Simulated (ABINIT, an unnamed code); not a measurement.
Two runs on BN (P6_3mc).

The database entry behind the starting cell has ideal inner coordinates that were not refined, so it need not match the best structure at ambient conditions.

```xyz
4
Lattice="2.5360 0.0000 0.0000 -1.2680 2.1962 0.0000 0.0000 0.0000 4.1990" Properties=species:S:1:pos:R:3 pbc="T T T"
B     1.2680    0.7321    0.0000
B     0.0000    1.4642    2.0995
N     1.2680    0.7321    1.5746
N     0.0000    1.4642    3.6741
```

The cell and positions come from the Crystallography Open Database and are kept as given unless a step says otherwise. This is not the form that BN usually takes at ambient conditions.

The first (ABINIT, G0W0 on PBEsol, norm-conserving files, 3×3×2 mesh, 23 bands, screening to 114.3 eV, Godby-Needs plasmon pole) moved the gap on the mesh from 5.04 eV to 6.62 eV.

What gap does the second give (ABINIT, G0W0 on PBEsol, norm-conserving files, 3×3×2 mesh, 23 bands, screening to 114.3 eV, contour deformation)?

6.63 eV, that is +0.02 eV from the first. These two treatments agree here; that need not hold for other pole counts or grids.

In the G0W0 run levels were corrected at 2 k points alone, so a gap called «on the mesh» is the least over those, and an edge elsewhere would be missed.

The 3×3×2 mesh is coarse for this cell, which bears on the long-range parts of exchange and screening.

Measured cost of this study's runs, whether or not they are used above (ABINIT, PBEsol, BN, 4 atoms, cutoff 36 Ha), all on 1 thread of Arm Neoverse V1, shared host:

| run | k-mesh | bands | screening cutoff | frequencies | wall time |
| --- | --- | --- | --- | --- | --- |
| SCF | 9×9×6 | – | – | – | 26 s |
| states at fixed density | 3×3×2 | 49 | – | – | 9.1 s |
| screening | 3×3×2 | 23 | 4.2 Ha | plasmon pole | 2.5 s |
| G0W0 self-energy | 3×3×2 | 23 | 4.2 Ha | plasmon pole | 2.3 s |
| screening | 3×3×2 | 23 | 4.2 Ha | – | 2.8 s |
| G0W0 self-energy | 3×3×2 | 23 | 4.2 Ha | contour deformation | 2.2 s |

Each time is that of one step. Some steps read the files of earlier runs, which need not all be listed here.

[Paths, hosts, dates, memory and timing lines, banners, echoed tables and standing remarks are left out of the program output.]

[Logs are printed without paths, hosts, clocks, repeated set-up lines and the standing remarks that a program may print on its own settings, such as how far it seeks lower states.]

[Runs of the session that timed out or met a known fault of the program may be left out.]

[Hosts, paths, dates, database ids (printed as entryN), source tags and the programs' standing remarks are cut or masked in the printed files.]

[G0W0 gaps are taken among the corrected bands and points alone; a level outside them can change the order at an edge.]

[Where the unnamed code stands beside ABINIT at settings called matched, ABINIT's density can come from a denser mesh and the files from another edition; pairs whose starting gaps differed by over 0.03 eV were left out, so agreement reads better than it is.]
